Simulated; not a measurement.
The system is Mn3AgN, space group Pm-3m.

```xyz
10
Lattice="4.0195 0.0000 0.0000 0.0000 8.0390 0.0000 0.0000 4.0195 4.0195" Properties=species:S:1:pos:R:3 pbc="T T T"
Mn    0.0000    2.0097    2.0097
Mn    0.0000    6.0292    2.0097
Mn    2.0097    8.0390    2.0097
Mn    2.0097    4.0195    2.0097
Mn    2.0097    2.0097    0.0000
Mn    2.0097    6.0292    0.0000
Ag    0.0000    0.0000    0.0000
Ag    0.0000    4.0195    0.0000
N     2.0097    2.0097    2.0097
N     2.0097    6.0292    2.0097
```

Computed with an electronic-structure code: PBEsol; plane-wave spin-polarised DFT, collinear, PAW, self-consistent single point; PAW set soft_1. Settings: cutoff 420 eV, 10×5×10 k-mesh, Fermi-Dirac occupations, smearing width 0.1 eV, search for lower states off, initial order antiferro q=(0,1/2,1/2) +-+-+-, supercell matrix ([1, 0, 0], [0, 2, 0], [0, 1, 1]), start orbitals atoms, PAW set soft 1, starting moments 3.5 -3.5 3.5 -3.5 3.5 -3.5 0 0 0 0 μB. Functional: PBEsol. The cell is a database entry; whether it is the phase that this substance takes at low temperature was not checked, so the results belong to this structure alone. The program's own search for lower states was off in the run that this rests on.

Question: What does the calculation give for the site moment?

Opposed moments of equal size cancel, so the cell has no net moment. Symmetry leaves 4 kinds of site among the 10 atoms, and equivalent atoms carry values of equal size. Of the site moment by atom, the largest in size is 2.89 μB, on Mn1.

Site moment by atom:

```tsv
atom	site moment (μB)
Mn1	2.89
Mn2	-2.89
Mn3	2.64
Mn4	-2.64
Mn5	2.64
Mn6	-2.64
Ag7	-0.01
Ag8	0.01
N9	-0.02
N10	0.02
```

Cost of the run (SCF, PBEsol, spin-polarised, Mn3AgN, 10 atoms, k-mesh 10×5×10, cutoff 420 eV): 60 s of wall time on 4 threads of Arm Neoverse V1, shared host.

[Logs and program files are shortened in this print: banners, set-up blocks, solver, clock and traceback lines can be left out without a mark of their own.]

[Logs are printed without paths, hosts, clocks, repeated set-up lines and the standing remarks that a program may print on its own settings, such as how far it seeks lower states.]

[Hosts, paths, dates, database ids (printed as entryN), source tags and the programs' standing remarks are cut or masked in the printed files.]

[Where a cell is said to come from a database of computed structures, the database is the Materials Project.]
